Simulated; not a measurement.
**Lattice dynamics of HRh (Fm-3m)**

The cell of HRh (Fm-3m) is at rest. What are its phonons? After the zone centre comes a 4×4×4 q mesh on a 20×20×20 k mesh.

Method: DFT PBEsol, scalar-relativistic, plane waves, PAW; PAW set soft_1.

**1. The starting structure**

It takes space group Fm-3m (No. 225, cubic). Conventional cell: a = 3.990 Å, b = 3.990 Å, c = 3.990 Å, α = 90.00°, β = 90.00°, γ = 90.00°. H has 6 Rh at 1.99 Å nearest. Rh has 6 H at 1.99 Å nearest. Farther neighbours are not listed.

**2. Zone-centre response**

The cell comes from relaxations at this level that are not shown. The zone centre comes first: it holds the modes that light can see, as far as symmetry allows. No field response is asked, since the mesh shows no gap.

Input file input.yaml:

```yaml
crystal:
  lattice:
    - [0.0, 1.9947952469, 1.9947952469]
    - [1.9947952469, 0.0, 1.9947952469]
    - [1.9947952469, 1.9947952469, 0.0]
  atoms:
    - { symbol: H, position: [0.5, 0.5, 0.5] }
    - { symbol: Rh, position: [0.0, 0.0, 0.0] }
kpoints:
  mp_grid: { grid: [20, 20, 20] }
hamiltonian:
  xc: pbesol
  pseudopotentials: { kind: paw, paw: { folder: soft_1 }, xc_functional: pbe }
scf:
  occupations: { method: methfessel_paxton, width: 0.2 }
output:
  eigenvalues: true
phonons:
  method: dfpt
```

Started as:

```bash
> dft run input.yaml --threads 4 --pin off --max-ram 10240MiB --backend cpu --events-out ev --progress --plain --runs-dir out
```

Numbers of over 12 decimals in the logs are rounded to 6 here.

Log:

```text
Engine: dft, x86_64-unknown-linux-gnu
Pseudopotentials: kind: paw
Pseudopotential: H, paw, valence charge 1, recommended cutoff 420 eV (normal), soft_1/H.paw
Pseudopotential: Rh, paw, valence charge 17, recommended cutoff 420 eV (normal), soft_1/Rh.paw
Functional definition: PBEsol
  exchange = pbesol_x
  correlation = pbesol_c
Crystal: 2 atoms, lattice volume = 15.875 Å³
Basis set: ecut = 420 eV, 331 PW (Γ), exchange–correlation on 40×40×40 points (8 copies of the dense FFT grid, shifted against one another)
Bands: 13, of which v1, the nominal top of the filled ones, is band 9 counted from 1 (8 counted from 0)
Symmetry: 48 space group operations
k-points: 641 of 8000 (irreducible under 8 space group operations, time reversal used)
Non-local potential: H, projectors of the file, l = 0: 2, l = 1: 1
Non-local potential: Rh, projectors of the file, l = 0: 3, l = 1: 2, l = 2: 2, l = 3: 1
PAW form: soft (Blöchl's): semilocal exchange-correlation on the pseudo side does not see the compensation charge
PAW frozen core: Rh, regenerated for the run's functional, and the local potential with it (the file was generated under x = pbe(κ = 0.804, μ = 0.219515), c = pbe(β = 0.066725))
PAW one-centre angular grid: H, 110 points (default); XC on 64 Gauss nodes
PAW one-centre angular grid: Rh, 590 points (default); XC on 64 Gauss nodes
Initial density: superposition of atomic densities (chi_scale 0.1, normalization cell, long waves kept (reshape's long-wave potential 0.00 eV rms))
Initial wavefunctions: pseudopotential atomic-orbital guess
Functional: x = pbesol(κ = 0.804, μ = 0.123457), c = pbesol(β = 0.046)
SCF iter   1: F=—  HF=-6355.021170 eV  |F-HF|=—  |Δ(HF+E_count)|=         —  Δρ=1.02e-1  dr2=1.86e0  ethr=3.10e-3  ⟨swp⟩=4.9  Hψ=40364  notcnv=0
preconditioner: auto → none  [metal: Δε(μ)=0.009 eV  Ē_g=11.739 eV  σ=0.200 eV  W_gap=0.04  n_scr=8 (ndim 8)  ℏωp=29.5 eV  f_vac=0.000  D(μ)=2.30/eV (n_scr^D=26)  sad-step TF]
SCF iter   2: F=—  HF=-6354.516478 eV  |F-HF|=—  |Δ(HF+E_count)|=   5.05e-1  S|Δr|=    0.00e0  Δρ=3.49e-2  dr2=2.02e-1  ethr=3.10e-3  ⟨swp⟩=2.6  Hψ=19741  notcnv=0
SCF iter   3: F=—  HF=-6354.460332 eV  |F-HF|=—  |Δ(HF+E_count)|=   5.61e-2  S|Δr|=    0.00e0  Δρ=8.43e-3  dr2=3.90e-3  ethr=1.12e-3  ⟨swp⟩=2.0  Hψ=13394  notcnv=0
SCF iter   4: F=—  HF=-6354.462573 eV  |F-HF|=—  |Δ(HF+E_count)|=   2.24e-3  S|Δr|=    0.00e0  Δρ=1.36e-3  dr2=1.43e-4  ethr=2.17e-5  ⟨swp⟩=2.1  Hψ=12716  notcnv=0
SCF iter   5: F=—  HF=-6354.462622 eV  |F-HF|=—  |Δ(HF+E_count)|=   4.87e-5  S|Δr|=    0.00e0  Δρ=1.31e-4  dr2=1.95e-6  ethr=7.95e-7  ⟨swp⟩=2.5  Hψ=13145  notcnv=0
SCF iter   6: F=—  HF=-6354.462621 eV  |F-HF|=—  |Δ(HF+E_count)|=   7.65e-7  S|Δr|=    0.00e0  Δρ=6.80e-6  dr2=7.05e-9  ethr=1.08e-8  ⟨swp⟩=2.5  Hψ=11967  notcnv=0
SCF iter   7: F=—  HF=-6354.462621 eV  |F-HF|=—  |Δ(HF+E_count)|=  8.35e-10  S|Δr|=    0.00e0  Δρ=8.67e-7  dr2=5.60e-11  ethr=3.92e-11  ⟨swp⟩=2.5  Hψ=14322  notcnv=0
SCF iter   8: F=-6354.462621 eV  HF=-6354.462621 eV  |F-HF|=1.82e-12  |Δ(HF+E_count)|=  9.09e-12  S|Δr|=    0.00e0  Δρ=1.34e-7  dr2=1.29e-12  ethr=1.00e-12  ⟨swp⟩=5.0  Hψ=31338  notcnv=0
SCF 1 converged in 8 iterations: F = -6354.462621 eV  dr2 = 1.29e-12
  greatest PAW one-centre occupation: 0.999 electrons in one spin orbital (limit 2), on the Rh atom at site 1 (counted from 0), in its partial waves of l = 0
DFPT response loops at Γ: preconditioner auto → Kerker (q_TF=auto, 2.786 Å⁻¹) (partly filled bands, converged f_vac=0.000); β = 1.00, the filter's whole step (`scf.mixing.beta` (0.50) is not read by the response loops under this deck's `scf.mixing.preconditioner`; to damp them name `kerker` or `kerker_dos`, under which they read `scf.mixing.beta`, and type it under 1.00, their step now; both keys bind the ground state too); Broyden in place of MSR1
SCF converged after 8 iterations
Stability not checked: this state was not tested for a lower state beside it, because cold or Methfessel-Paxton smearing, or corrected tetrahedra, fill the levels in a way that the test cannot read (fill_not_monotonic; see scf.lower_state_search)
Free energy (F): -6354.462621 eV
Harris-Foulkes:  -6354.462621 eV  (|F-HF|=1.82e-12)
Internal energy: -6354.457806 eV  (E = F + TS)
E sigma→0 (E₀):  -6354.461417 eV
Entropy (-TS):   -0.004815 eV (-2.407 meV/atom)
Fermi energy:    20.309182 eV
--- Per-component energies (eV) ---
  E_band       = -106.832610
  E_kinetic    = 551.242496
  E_local      = -1576.988993  (includes V_loc(G=0)·N_el)
  E_nonlocal   = 302.608323
  E_hartree    = 585.551080
  E_xc         = -209.656009
  E_vxc        = -264.469562  (∫ρ·V_xc dr)
  E_paw        = -3541.143734  (= ΣΔE_a)
  E_vpaw       = -290.327271  (= ΣTr[D̂ρ^β])
  E_aug_tail   = 0.000287  (compensation charges beyond the density's cutoff)
  E_ewald      = -2466.347456
  E_core_change = 0.276201  (= ΣΔE_core)
  E_smearing   = -0.004815  (= −TS)
  E_closure    = -0.000000  (closes the sum)
  Σ components = -6354.462621   (vs F -6354.462621, Δ=0.00e0)
--- Band table (eV; the first three rows and the last of 641) ---
  k-point 0: bands = [... 5 lower, 17.3243, 17.3243, 17.3243, 18.9275, 18.9275, 32.0140, 35.1236, 37.0523]
  k-point 1: bands = [... 5 lower, 17.2821, 17.3578, 17.3578, 18.9024, 18.9024, 31.5818, 35.2364, 37.1792]
  k-point 2: bands = [... 5 lower, 17.1607, 17.4454, 17.4454, 18.8437, 18.8437, 30.6281, 35.5298, 37.5472]
  k-point 640: bands = [... 5 lower, 16.5393, 16.5393, 18.5029, 20.7848, 25.3644, 27.3711, 27.3711, 28.6815]
--- Phonons (Γ-DFPT): 2 representative perturbations + reference, on 641 of 8000 k-points (Σ response iterations 7) ---
  k mesh reduced under 8 symmetry operations, with k and −k counted as one. Each operation leaves every solved perturbation unchanged. A smaller set is not used because it would not reduce the number of displacements times k-points to solve
  ASR residual: 6.910e-5 → 0.000e0 eV/Å²; symmetrization residual: 2.688e-7 eV/Å²
  ASR residual per site (eV/Å²): 6.40e-6 6.91e-5
  Γ frequencies (cm⁻¹): 0.00 0.00 0.00 344.07 344.07 344.07
  non-analytic LO–TO correction: not included (Born effective charges unavailable; polar crystals: no LO–TO splitting at Γ)
```

Wall time 9.8 s (4 threads of Intel Xeon Platinum 8375C at 2.90GHz (Ice Lake), shared host); peak memory 0.69 GiB; 31 s of CPU time.

Numbers from this step:

* volume per atom: 7.938 Å³
* gap on the k-mesh: 0 eV
* sum-rule residual before enforcement: 6.91e-5 eV/Å²
* point group: m-3m
* highest optical mode at the zone centre (no LO-TO term): 344.1 cm⁻¹
* lowest optical zone-centre mode: 344.1 cm⁻¹

Patterns of degenerate modes are one choice out of their space. Modes at Γ, with each element's share of the kinetic energy:

```tsv
mode	frequency (cm⁻¹)	symmetry	H %	Rh %
1	0.0	acoustic	1	99
2	0.0	acoustic	1	99
3	0.0	acoustic	1	99
4	344.1	T1u	99	1
5	344.1	T1u	99	1
6	344.1	T1u	99	1
```

Displacements in mode 5 (344.1 cm⁻¹), the largest set to 1:
```
H1   1.00  0.00  0.00
Rh2 -0.01  0.00  0.00
```

Before it was imposed, the acoustic sum rule was missed by 6.9e-5 eV/Å². Small misses are needed for a sound result but don't prove that mesh and cutoff are converged. The lowest optical mode is real, 344 cm⁻¹.

**3. Phonons on a q mesh**

Stability and thermal properties need the whole zone. Linear response on a 4×4×4 q mesh gives force constants as far as a supercell of that size would.

input.yaml: that of step 2 with these lines changed.

```diff
@@ -19 +19,8 @@
   method: dfpt
+  qmesh: [4, 4, 4]
+  temperatures: { t_max: 1000, t_step: 50 }
+  qpath:
+    path:
+      - [[0.0, 0.0, 0.0], [0.5, 0.0, 0.5], [0.625, 0.25, 0.625]]
+      - [[0.375, 0.375, 0.75], [0.0, 0.0, 0.0], [0.5, 0.5, 0.5], [0.5, 0.25, 0.75], [0.5, 0.0, 0.5]]
+    npoints: 10
```

Log:

```text
[...]
Crystal: 2 atoms, lattice volume = 15.875 Å³
Basis set: ecut = 420 eV, 331 PW (Γ), exchange–correlation on 40×40×40 points (8 copies of the dense FFT grid, shifted against one another)
Bands: 13, of which v1, the nominal top of the filled ones, is band 9 counted from 1 (8 counted from 0)
Symmetry: 48 space group operations
k-points: 256 of 8000
[...]
SCF iter   1: F=—  HF=-6355.021185 eV  |F-HF|=—  |Δ(HF+E_count)|=         —  Δρ=1.02e-1  dr2=1.86e0  ethr=3.10e-3  ⟨swp⟩=4.9  Hψ=16070  notcnv=0
[...]
SCF iter   8: F=-6354.462621 eV  HF=-6354.462621 eV  |F-HF|=1.82e-12  |Δ(HF+E_count)|=  8.19e-12  S|Δr|=    0.00e0  Δρ=1.37e-7  dr2=1.44e-12  ethr=1.00e-12  ⟨swp⟩=5.0  Hψ=12582  notcnv=0
SCF 1 converged in 8 iterations: F = -6354.462621 eV  dr2 = 1.44e-12
[...]
iter 1 solved again at ethr=2.78e-9 eV; its pass at ethr=3.10e-3 eV (dr2=5.01e-7 eV) is discarded
[...]
SCF iter   3: F=-6354.462621 eV  HF=-6354.462621 eV  |F-HF|=0.00e0  |Δ(HF+E_count)|=  5.46e-12  S|Δr|=    0.00e0  Δρ=8.50e-8  dr2=1.01e-12  ethr=1.00e-12  ⟨swp⟩=1.0  Hψ=7720  notcnv=0
SCF 2 converged in 3 iterations: F = -6354.462621 eV  dr2 = 1.01e-12
phonons: the bands overlap, so this run is a metal and interpolates without the dipole-dipole term. If the crystal is really an insulator or semiconductor, its LO-TO splitting is missing
NSCF: frozen V_eff on 256 k-points
[...]
DFPT response loops at q = (0, 0, 0) (fractional): preconditioner auto → Kerker (q_TF=auto, 2.786 Å⁻¹) (partly filled bands, converged f_vac=0.000); β = 1.00, the filter's whole step (`scf.mixing.beta` (0.50) is not read by the response loops under this deck's `scf.mixing.preconditioner`; to damp them name `kerker` or `kerker_dos`, under which they read `scf.mixing.beta`, and type it under 1.00, their step now; both keys bind the ground state too); Broyden in place of MSR1
[...]
SCF converged after 8 iterations
[...]
Free energy (F): -6354.462621 eV
[...]
Internal energy: -6354.457806 eV  (E = F + TS)
E sigma→0 (E₀):  -6354.461417 eV
Entropy (-TS):   -0.004815 eV (-2.407 meV/atom)
Fermi energy:    20.309182 eV
[...]
--- Band table (eV; the first three rows and the last of 256) ---
  k-point 0: bands = [... 5 lower, 17.3243, 17.3243, 17.3243, 18.9275, 18.9275, 32.0140, 35.1236, 37.0523]
  k-point 1: bands = [... 5 lower, 17.2821, 17.3578, 17.3578, 18.9024, 18.9024, 31.5818, 35.2364, 37.1792]
  k-point 2: bands = [... 5 lower, 17.1607, 17.4454, 17.4454, 18.8437, 18.8437, 30.6281, 35.5298, 37.5472]
  k-point 255: bands = [... 5 lower, 16.5393, 16.5393, 18.5029, 20.7848, 25.3644, 27.3711, 27.3711, 28.6815]
--- Phonons (Γ-DFPT): 2 representative perturbations + reference (Σ response iterations 7) ---
  ASR residual: 7.637e-5 → 0.000e0 eV/Å²; symmetrization residual: 3.044e-7 eV/Å²
  ASR residual per site (eV/Å²): 7.41e-6 7.64e-5
  Γ frequencies (cm⁻¹): 0.00 0.00 0.00 344.07 344.07 344.07
--- Phonons (arbitrary-q DFPT): 8 irreducible q on the 4×4×4 mesh ---
  q = [0.0000, 0.0000, 0.0000] (star 1, of the zone-centre solve; hermiticity 1.40e-6, symmetrization 3.28e-11): -0.00 -0.00 0.00 344.07 344.07 344.07
  q = [0.0000, 0.0000, 0.2500] (star 8, 2 solved perturbations on 4200 of 8000 k-point pairs; hermiticity 8.40e-8, symmetrization 9.88e-13): 76.45 76.45 152.93 447.83 447.83 531.42
[...]
q = [0.0000, 0.2500, 0.2500] (star 6, 4 solved perturbations in 6840 linear systems a pass and spin channel, the states on 2210 of 8000 k-point pairs; hermiticity 3.01e-8, symmetrization 2.43e-13): 104.06 104.06 147.40 358.66 358.66 601.44
[...]
sum rule: each row above includes the acoustic sum rule's correction from the zone centre's row sums; it moved no ω² by more than (1.41 cm⁻¹)²
  mesh force constants: q→R imaginary residual 1.15e-18; ASR residual 7.637e-5 → 0.000e0 eV/Å²; symmetrization residual 3.553e-15 eV/Å²
  interpolated dispersion: 62 rows × 6 modes
  density of states and harmonic sums: on the 28×28×28 q-mesh, interpolated from the force constants of a 4×4×4 supercell (no non-analytic term)
  largest difference from the sums on the solved wave vectors: F 1.28e-2 eV, S 1.69e-5 and C_V 4.13e-6 eV/K
  zero-point energy: 0.119212 eV/cell   skipped modes (ω ≤ 0): 3   left out of the sums: 2.28e-5 of the cell's modes: C_V's classical limit lies that fraction below 3 k_B per atom; for a crystal, a wire or a layer, F and S can be off by more, and a phonons.interpolated_qmesh denser along its periods is the remedy for the sampling
```

Run time: 5.1 min. Hardware: 4 threads; peak memory 4.1 GiB.

Numbers from this step:

- sum-rule residual before enforcement: 7.64e-5 eV/Å²
- lowest frequency on the path: 0 cm⁻¹
- highest frequency on the path or at a solved wavevector: 695.5 cm⁻¹
- mean frequency: 320.5 cm⁻¹
- Debye temperature (second moment): 689 K
- logarithmic mean frequency: 260.4 cm⁻¹
- lowest mode on the q mesh (acoustic modes at Γ apart): 76.45 cm⁻¹
- zero-point energy per atom: 59.61 meV
- heat capacity at 300 K: 19.90 J/(mol atoms K)
- vibrational entropy at 300 K: 22.28 J/(mol atoms K)
- edges of the widest gap between branches, on path and mesh: 241.6, 343.4 cm⁻¹

Frequencies (cm⁻¹) solved at each irreducible wavevector; negative means imaginary. Frequencies by wavevector, by row:

```tsv
q in reciprocal lattice units	star	mode 1	mode 2	mode 3	mode 4	mode 5	mode 6
0 0 0	1	0	0	0	344.1	344.1	344.1
0 0 0.25	8	76.5	76.5	152.9	447.8	447.8	531.4
0 0 -0.5	4	122.5	122.5	241.6	554	554	695.5
0 0.25 0.25	6	104.1	104.1	147.4	358.7	358.7	601.4
0 0.25 -0.5	24	137.1	145.9	203.6	452	498	562.4
0 0.25 -0.25	12	102.5	141.4	195.4	409.1	534.3	636.9
0 -0.5 -0.5	3	159.5	159.5	174.1	373.2	373.2	492.7
0.25 -0.5 -0.25	6	142.3	176.2	176.2	424.4	424.4	571.2
```

Interpolated from a 4×4×4 q mesh. The phonon branches at the labelled points (cm⁻¹):

```tsv
point	branch 1	branch 2	branch 3	branch 4	branch 5	branch 6
Γ	0	0	0	344	344	344
halfway	104	104	147	359	359	601
X	160	160	174	373	373	493
halfway	156	165	175	394	422	482
U	145	176	179	448	457	524
jump to K	145	176	179	448	457	524
halfway	79	106	170	378	510	595
Γ	0	0	0	344	344	344
halfway	76	76	153	448	448	531
L	122	122	242	554	554	696
halfway	127	152	214	496	499	616
W	142	176	176	424	424	571
halfway	153	166	176	382	471	480
X	160	160	174	373	373	493
```

The phonon branches as a text plot (rows in cm⁻¹):

```
    681 |                                       ****
    652 |                                      *    **
    623 |                   ****              *       *
    594 |      **          *    *            *         **
    565 |    **  *                               **      ***
    536 |         **      *  *** *          *  **  **       *
    507 |   *       **   *  *   *             *      **      *
    478 |             ***  *     ***       * *         *      ***
    449 |               ****                *           *   ***
    420 |  *           **   ***   ***     **             ***
    391 |             **       **   *    **                 *****
    362 | *  **********          *** *  **                     **
    333 |****                       ****
    304 |
    275 |
    246 |                                       ****
    217 |                                     **    ****
    188 |        ***************             *          *********
    159 |      ** ************* *           *         ***   *****
    130 |    ** **         **  * *         *    ************
    101 |   *  *             **** **      *  ***
     72 |  ****                 *****    * **
     43 | **                      ****  ***
     14 |**                          ****
         Γ           X  U|K            Γ         L        W     X
```

(Continued in part 2 of 2.)

[Logs are printed without paths, hosts, clocks, repeated set-up lines and the standing remarks that a program may print on its own settings, such as how far it seeks lower states.]

[Hosts, paths, dates, database ids (printed as entryN), source tags and the programs' standing remarks are cut or masked in the printed files.]
